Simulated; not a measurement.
**V_O (site 1) in ZrO2 (P2_1/c), charge 0**

One charge state (0) of a vacancy in ZrO2 (P2_1/c), run in a cell of 96 host atoms with 1 O taken out.

Calculated with an electronic-structure code; plane-wave PAW DFT, r2SCAN; relaxation and single points of a defect supercell.

### 1. The structure

The cell holds 95 atoms: 32 Zr and 63 O. Its edges and angles: a = 10.304 Å, b = 10.454 Å, c = 10.658 Å, α = 90.0°, β = 99.4°, γ = 90.0°. It derives from ZrO2 (space group P2_1/c). Nearest the centre at fractional (0.465, 0.417, 0.578): Zr14 at 2.05 Å, Zr87 at 2.07 Å, Zr1 at 2.16 Å, O10 at 2.55 Å, O76 at 2.58 Å, O11 at 2.80 Å, O23 at 2.80 Å, O65 at 2.85 Å.

The host's dielectric constants go in as inputs: principal values (4.99, 5.46, 5.48) for the electrons alone, principal values (17.55, 22.75, 24.92) with the ions, computed on the host (DFPT, PBEsol, on the r2SCAN cell), and a cell off the functional's own equilibrium shifts the ionic part.

The cell's shortest repeat is 10.3 Å.

### 2. Geometry, r2SCAN

Each atom starts 0.05 Å or so off its site in a random direction. Forces are taken at one point at (¼, ¼, ¼).

q0.relax/input.yaml reads:

```yaml
crystal:
  lattice:
    - [5.15224356, 0.0, 0.00176417]
    - [0.0, 5.22701853, 0.0]
    - [-0.87177064, 0.0, 5.25741753]
  atoms:
    - { symbol: Zr, position: [0.7238563, 0.95788826, 0.79024022] }
    - { symbol: Zr, position: [0.7238563, 0.54211174, 0.29024022] }
    - { symbol: Zr, position: [0.2761437, 0.45788826, 0.70975978] }
    - { symbol: Zr, position: [0.2761437, 0.04211174, 0.20975978] }
    - { symbol: O, position: [0.06920479, 0.16631108, 0.84402479] }
    - { symbol: O, position: [0.06920479, 0.33368892, 0.34402479] }
    - { symbol: O, position: [0.55039684, 0.25737204, 0.0220931] }
    - { symbol: O, position: [0.44960316, 0.75737204, 0.4779069] }
    - { symbol: O, position: [0.55039684, 0.24262796, 0.5220931] }
    - { symbol: O, position: [0.44960316, 0.74262796, 0.9779069] }
    - { symbol: O, position: [0.93079521, 0.66631108, 0.65597521] }
    - { symbol: O, position: [0.93079521, 0.83368892, 0.15597521] }
  supercell: [2, 2, 2]
  defects: [{ vacancy: 23 }]
basis:
  ecutwfc: 500
  xc_grid: 2
hamiltonian:
  xc: r2scan
  pseudopotentials: { kind: paw, paw: { folder: soft_1 } }
kpoints:
  mp_grid: { grid: [1, 1, 1], shift: [0.25, 0.25, 0.25] }
scf:
  occupations: { method: fixed }
  max_iter: 60
output:
  forces: true
  charged_corrections:
    epsilon: [[5.41, 0.0, 0.17], [0.0, 5.46, 0.0], [0.17, 0.0, 5.06]]
    static_epsilon: [[24.57, 0.0, 1.56], [0.0, 22.75, 0.0], [1.56, 0.0, 17.9]]
relax:
  f_tol: 0.02
  max_steps: 80
  random_displacement: { amplitude: 0.05, seed: 5256 }
checkpoint:
  write: "../q0.relax.run"
  compress: false
  write_wavefunctions: true
  write_every: 100000
```

Launch:

```bash
$ dft run input.yaml --threads 8 --pin off --max-ram 15073MiB --backend cpu --events-out ev --progress --plain --runs-dir out
```

Numbers of over 12 decimals in the logs are rounded to 6 here.

The program printed:

```text
[... repeated set-up lines and file paths are left out, and long positions are rounded to six places ...]
Engine: dft, aarch64-unknown-linux-gnu
Pseudopotentials: kind: paw
Pseudopotential: Zr, paw, valence charge 12, recommended cutoff 500 eV (meta_gga), soft_1/Zr.paw
Pseudopotential: O, paw, valence charge 6, recommended cutoff 500 eV (meta_gga), soft_1/O.paw
Functional definition: r2SCAN
  parameter k0 = 0.174
  parameter k1 = 0.065
  parameter a1 = 4.9479
  exchange = r2scan_x(k0 = k0, k1 = k1, a1 = a1)
  correlation = r2scan_c
Crystal: 95 atoms, lattice volume = 1132.759 Å³
Basis set: ecut = 500 eV, 28759 PW (Γ), exchange–correlation on 160×160×160 points (8 copies of the dense FFT grid, shifted against one another)
Bands: 476, of which v1, the nominal top of the filled ones, is band 381 counted from 1 (380 counted from 0)
Symmetry: 1 space group operations
k-points: 1
Non-local potential: Zr, projectors of the file, l = 0: 3, l = 1: 2, l = 2: 2, l = 3: 1
Non-local potential: O, projectors of the file, l = 0: 2, l = 1: 2, l = 2: 1
PAW form: soft (Blöchl's): semilocal exchange-correlation on the pseudo side does not see the compensation charge
PAW frozen core: Zr, regenerated for the run's functional (the file was generated under x = pbe(κ = 0.804, μ = 0.219515), c = pbe(β = 0.066725))
PAW frozen core: O, regenerated for the run's functional (the file was generated under x = pbe(κ = 0.804, μ = 0.219515), c = pbe(β = 0.066725))
PAW one-centre angular grid: Zr, 590 points (default); XC on 160 Gauss nodes
PAW one-centre angular grid: O, 302 points (default); XC on 160 Gauss nodes
Initial density: superposition of atomic densities (chi_scale 0.1, normalization cell, long waves kept (reshape's long-wave potential 0.29 eV rms))
Initial wavefunctions: pseudopotential atomic-orbital guess
Functional: x = r2scan, c = r2scan; τ floored in thin density (d = 2e-4 eV/Å³)
SCF iter   1: F=—  HF=-170245.573734 eV  |F-HF|=—  |Δ(HF+E_count)|=         —  Δρ=6.10e-2  dr2=4.47e1  dr2_τ=8.19e0  ethr=3.10e-3  ⟨swp⟩=5.0  Hψ=1304  notcnv=0  defer=92
preconditioner: auto → Resta (q_TF=auto, 2.554 Å⁻¹)  ε∞=5.1  [insulator: Δε(μ)=1.548 eV  Ē_g=12.251 eV  n_scr=316 (ndim 8)  ℏωp=24.8 eV  f_vac=0.000  ε∞_Penn≈5.1]
SCF iter   2: F=—  HF=-170247.055759 eV  |F-HF|=—  |Δ(HF+E_count)|=    1.48e0  Δρ=3.56e-2  dr2=1.15e1  dr2_τ=1.23e0  ethr=3.10e-3  ⟨swp⟩=2.0  Hψ=768  notcnv=0  defer=90
SCF iter   3: F=—  HF=-170249.689382 eV  |F-HF|=—  |Δ(HF+E_count)|=    2.63e0  Δρ=1.34e-2  dr2=2.62e0  dr2_τ=2.08e-1  ethr=1.51e-3  ⟨swp⟩=4.0  Hψ=659  notcnv=0  defer=89
SCF iter   4: F=—  HF=-170249.547673 eV  |F-HF|=—  |Δ(HF+E_count)|=   1.42e-1  Δρ=3.43e-3  dr2=1.27e-1  dr2_τ=9.84e-3  ethr=3.44e-4  ⟨swp⟩=2.0  Hψ=767  notcnv=0  defer=90
SCF iter   5: F=—  HF=-170249.578570 eV  |F-HF|=—  |Δ(HF+E_count)|=   3.09e-2  Δρ=1.41e-3  dr2=2.02e-2  dr2_τ=2.31e-3  ethr=1.67e-5  ⟨swp⟩=3.0  Hψ=615  notcnv=0  defer=93
SCF iter   6: F=—  HF=-170249.577876 eV  |F-HF|=—  |Δ(HF+E_count)|=   6.94e-4  Δρ=6.20e-4  dr2=3.72e-3  dr2_τ=4.89e-4  ethr=2.65e-6  ⟨swp⟩=2.0  Hψ=643  notcnv=0  defer=93
SCF iter   7: F=—  HF=-170249.575751 eV  |F-HF|=—  |Δ(HF+E_count)|=   2.12e-3  Δρ=1.07e-4  dr2=1.50e-4  dr2_τ=2.20e-5  ethr=4.88e-7  ⟨swp⟩=2.0  Hψ=729  notcnv=0  defer=93
SCF iter   8: F=—  HF=-170249.575807 eV  |F-HF|=—  |Δ(HF+E_count)|=   5.59e-5  Δρ=4.31e-5  dr2=2.26e-5  dr2_τ=2.70e-6  ethr=1.97e-8  ⟨swp⟩=2.0  Hψ=746  notcnv=0  defer=93
SCF iter   9: F=-170249.575808 eV  HF=-170249.575811 eV  |F-HF|=2.66e-6  |Δ(HF+E_count)|=   3.80e-6  Δρ=2.17e-5  dr2=4.52e-6  dr2_τ=5.78e-7  ethr=1.31e-9  ⟨swp⟩=4.0  Hψ=1440  notcnv=0
SCF 1 converged in 9 iterations: F = -170249.575808 eV  dr2 = 4.52e-6
  greatest PAW one-centre occupation: 1.005 electrons in one spin orbital (limit 2), on the Zr atom at site 15 (counted from 0), in its partial waves of l = 0
relax step   1: F+E_penalty+E_count = -170249.57580797 eV  Δ(F+E_penalty+E_count) = +0.000e0 eV  max|allowed force component| = 1.785e0 eV/Å  Δτ_max = 0.0000 Å  (9 SCF iters, dr2 threshold 1.00e-5 eV, accepted)
[... the SCF cycles and remarks between the steps are left out from here to the last step ...]
relax step   2: F+E_penalty+E_count = -170250.88514463 eV  Δ(F+E_penalty+E_count) = -1.309e0 eV  max|allowed force component| = 1.027e0 eV/Å  Δτ_max = 0.1100 Å  (7 SCF iters, dr2 threshold 1.00e-4 eV, accepted)
relax step   3: F+E_penalty+E_count = -170251.72873451 eV  Δ(F+E_penalty+E_count) = -8.436e-1 eV  max|allowed force component| = 1.426e-1 eV/Å  Δτ_max = 0.0768 Å  (6 SCF iters, dr2 threshold 6.59e-5 eV, accepted)
relax step   4: F+E_penalty+E_count = -170251.74514811 eV  Δ(F+E_penalty+E_count) = -1.641e-2 eV  max|allowed force component| = 5.542e-2 eV/Å  Δτ_max = 0.0338 Å  (6 SCF iters, dr2 threshold 1.27e-6 eV, accepted)
relax step   5: F+E_penalty+E_count = -170251.74621261 eV  Δ(F+E_penalty+E_count) = -1.064e-3 eV  max|allowed force component| = 5.115e-2 eV/Å  Δτ_max = 0.0219 Å  (6 SCF iters, accepted)
relax step   6: F+E_penalty+E_count = -170251.74683092 eV  Δ(F+E_penalty+E_count) = -6.183e-4 eV  max|allowed force component| = 2.625e-2 eV/Å  Δτ_max = 0.0233 Å  (6 SCF iters, accepted)
SCF iter   1: F=—  HF=-170251.747887 eV  |F-HF|=—  |Δ(HF+E_count)|=         —  Δρ=2.17e-4  dr2=3.76e-4  dr2_τ=1.12e-2  ethr=4.54e-7  ⟨swp⟩=5.0  Hψ=1097  notcnv=0  defer=93
SCF iter   2: F=—  HF=-170251.748880 eV  |F-HF|=—  |Δ(HF+E_count)|=   9.93e-4  Δρ=1.21e-4  dr2=1.35e-4  dr2_τ=1.01e-5  ethr=4.94e-8  ⟨swp⟩=2.0  Hψ=889  notcnv=0  defer=93
SCF iter   3: F=—  HF=-170251.748863 eV  |F-HF|=—  |Δ(HF+E_count)|=   1.73e-5  Δρ=4.71e-5  dr2=1.54e-5  dr2_τ=3.77e-6  ethr=1.77e-8  ⟨swp⟩=2.0  Hψ=629  notcnv=0  defer=91
SCF iter   4: F=—  HF=-170251.747066 eV  |F-HF|=—  |Δ(HF+E_count)|=   1.80e-3  Δρ=1.96e-5  dr2=2.17e-6  dr2_τ=3.69e-7  ethr=2.03e-9  ⟨swp⟩=2.0  Hψ=638  notcnv=0  defer=91
SCF iter   5: F=—  HF=-170251.747067 eV  |F-HF|=—  |Δ(HF+E_count)|=   1.32e-6  Δρ=9.70e-6  dr2=6.17e-7  dr2_τ=6.65e-8  ethr=2.85e-10  ⟨swp⟩=2.0  Hψ=606  notcnv=0  defer=91
SCF iter   6: F=-170251.747068 eV  HF=-170251.747068 eV  |F-HF|=4.89e-9  |Δ(HF+E_count)|=   3.92e-7  Δρ=1.34e-6  dr2=1.35e-8  dr2_τ=1.43e-9  ethr=1.31e-11  ⟨swp⟩=3.0  Hψ=1885  notcnv=0
SCF 7 converged in 6 iterations: F = -170251.747068 eV  dr2 = 1.35e-8
relax step   7: F+E_penalty+E_count = -170251.74706769 eV  Δ(F+E_penalty+E_count) = -2.368e-4 eV  max|allowed force component| = 1.004e-2 eV/Å  Δτ_max = 0.0120 Å  (6 SCF iters, accepted)
NSCF: frozen V_eff on 1 k-points
the band table was solved once a step of the walk had ended and its energy, with any forces and stress, was formed, with the checks that follow a solve (2011 applications of the Hamiltonian). They found nothing against the state; [...]
iter 1 solved again at ethr=1.77e-12 eV; its pass at ethr=3.10e-3 eV (dr2=1.35e-8 eV) is discarded
SCF iter   1: F=—  HF=-170251.747068 eV  |F-HF|=—  |Δ(HF+E_count)|=         —  Δρ=1.34e-6  dr2=1.35e-8  dr2_τ=1.43e-9  ethr=1.77e-12  ⟨swp⟩=2.0  Hψ=1686  notcnv=0
SCF iter   2: F=-170251.747068 eV  HF=-170251.747068 eV  |F-HF|=3.09e-9  |Δ(HF+E_count)|=   4.54e-9  Δρ=7.45e-7  dr2=4.88e-9  dr2_τ=4.54e-10  ethr=1.77e-12  ⟨swp⟩=3.0  Hψ=980  notcnv=0
SCF 8 converged in 2 iterations: F = -170251.747068 eV  dr2 = 4.88e-9
NSCF: frozen V_eff on 1 k-points
the band table was solved once a step of the walk had ended and its energy, with any forces and stress, was formed, with the checks that follow a solve (1345 applications of the Hamiltonian). They found nothing against the state; [...]
SCF converged after 2 iterations
Free energy (F): -170251.747068 eV
Harris-Foulkes:  -170251.747068 eV  (|F-HF|=3.09e-9)
Internal energy: -170251.747068 eV  (E = F + TS)
E sigma→0 (E₀):  -170251.747068 eV
Fermi energy:    12.961003 eV
--- Per-component energies (eV) ---
  E_band       = -3711.117498
  E_kinetic    = 20863.842542
  E_local      = -40088.865169  (includes V_loc(G=0)·N_el)
  E_nonlocal   = 5546.418275
  E_hartree    = 14022.593496
  E_xc         = -9312.684306
  E_vxc        = -13007.821778  (∫ρ·V_xc dr)
  E_paw        = -105754.481696  (= ΣΔE_a)
  E_vpaw       = -5864.398370  (= ΣTr[D̂ρ^β])
  E_aug_tail   = 0.016758  (compensation charges beyond the density's cutoff)
  E_vtau       = 794.504141  (kinetic-family band-sum trace: ∫τ·v_τ [+ j·A + Jᵃ·Aᵃ] dr)
  E_ewald      = -55521.302937
  E_core_change = -7.284029  (= ΣΔE_core)
  E_smearing   = -0.000000  (= −TS)
  E_closure    = 0.000000  (closes the sum)
  Σ components = -170251.747068   (vs F -170251.747068, Δ=0.00e0)
--- Forces (eV/Å), atoms counted from 1 ---
  atom   1  Zr    -0.00136216    -0.00324051     0.00004562
  atom   2  Zr    -0.00195559    -0.00033516     0.00291695
  [... 7 atoms left out ...]
  atom  10  O     -0.00585155     0.00057400    -0.00199938
  atom  11  O      0.00180656    -0.00341959    -0.00842732
  [... 2 atoms left out ...]
  atom  14  Zr     0.00106313     0.00657703     0.00140970
  [... 8 atoms left out ...]
  atom  23  O     -0.00036508    -0.00432182     0.01007399
  [... 41 atoms left out ...]
  atom  65  O      0.00207727    -0.00371832    -0.00141817
  [... 1 atom left out ...]
  atom  67  O      0.00601033    -0.00169514    -0.00230801
  [... 8 atoms left out ...]
  atom  76  O      0.00319812     0.00845419    -0.00319549
  [... 10 atoms left out ...]
  atom  87  Zr     0.00201886    -0.00048576    -0.00435599
  [... 1 atom left out ...]
  atom  89  O     -0.00147431     0.00247057     0.00108530
  [... 6 atoms left out ...]
  max |Σ_I F_I| component: 1.35e-3 eV/Å
--- Band table (eV) ---
  k-point 0: bands = ["-39.0833", "-39.0763", "-39.0707", "-39.0648", [... 468 left out ...] "17.3493", "17.3677", "17.3876", "17.4200"]
--- Relaxed structure (7 steps of the walk, 7 accepted, 0 SCFs on fresh bases) ---
  F+E_penalty+E_count = -170251.74706769 eV   max|allowed force component| = 1.004e-2 eV/Å
  atoms:
    - { symbol: Zr, position: [0.362258, 0.479452, 0.393298] }
    - { symbol: Zr, position: [0.360936, 0.270781, 0.144236] }
    [... 7 atoms left out ...]
    - { symbol: O, position: [0.232551, 0.370788, 0.489643] }
    - { symbol: O, position: [0.464652, 0.333008, 0.328577] }
    [... 2 atoms left out ...]
    - { symbol: Zr, position: [0.363074, 0.274012, 0.641617] }
    [... 8 atoms left out ...]
    - { symbol: O, position: [0.468043, 0.339435, 0.819773] }
    [... 41 atoms left out ...]
    - { symbol: O, position: [0.535303, 0.170579, 0.667634] }
    [... 1 atom left out ...]
    - { symbol: O, position: [0.724049, 0.378119, 0.737633] }
    [... 8 atoms left out ...]
    - { symbol: O, position: [0.534381, 0.580039, 0.425634] }
    [... 10 atoms left out ...]
    - { symbol: Zr, position: [0.637236, 0.520030, 0.604629] }
    [... 1 atom left out ...]
    - { symbol: O, position: [0.531732, 0.661999, 0.673424] }
    [... 6 atoms left out ...]
```

Run time: 4 min. Hardware: 8 threads of Arm Neoverse V1, shared host; peak memory 4.2 GiB.

Step by step:

| step | energy less that of the first step (eV) | largest force component (eV/Å) |
| --- | --- | --- |
| 1 | 0.0000 | 1.7847 |
| 2 | -1.3093 | 1.0270 |
| 3 | -2.1529 | 0.1426 |
| 4 | -2.1693 | 0.0554 |
| 5 | -2.1704 | 0.0512 |
| 6 | -2.1710 | 0.0262 |
| 7 | -2.1713 | 0.0100 |

The atoms that moved most (Å, from the sites as typed, ahead of the random displacement, the mean shift of all atoms taken out):

| atom | dx | dy | dz | length |
| --- | --- | --- | --- | --- |
| O23 | 0.045 | 0.067 | -0.082 | 0.115 |
| O10 | 0.082 | -0.004 | 0.012 | 0.083 |
| O65 | 0.018 | 0.041 | -0.041 | 0.061 |
| O89 | -0.029 | -0.049 | 0.020 | 0.060 |
| O76 | -0.005 | -0.031 | 0.043 | 0.053 |
| Zr14 | 0.021 | 0.033 | -0.032 | 0.050 |
| O77 | -0.020 | -0.031 | 0.031 | 0.048 |
| O12 | 0.012 | -0.028 | -0.024 | 0.038 |

The largest force component ends at 0.0100 eV/Å, within the tolerance of 0.02 eV/Å. The energy fell by 2.17 eV, counted from the randomly displaced start.

The atoms nearest to the centre after the run:

| atom | distance (Å) |
| --- | --- |
| Zr14 | 2.009 |
| Zr87 | 2.053 |
| Zr1 | 2.179 |
| O10 | 2.477 |
| O76 | 2.536 |
| O23 | 2.697 |
| O11 | 2.798 |
| O65 | 2.799 |
| O89 | 2.801 |

(Continued in part 2 of 2.)

[Logs are printed without paths, hosts, clocks, repeated set-up lines and the standing remarks that a program may print on its own settings, such as how far it seeks lower states.]

[Hosts, paths, dates, database ids (printed as entryN), source tags and the programs' standing remarks are cut or masked in the printed files.]

[A defect's name tells the site on which it was built; relaxed atoms can leave that site.]

[For some hosts the program warned that the k-mesh of the response run may be too coarse for force constants and the static dielectric constant; such warnings are not shown here.]
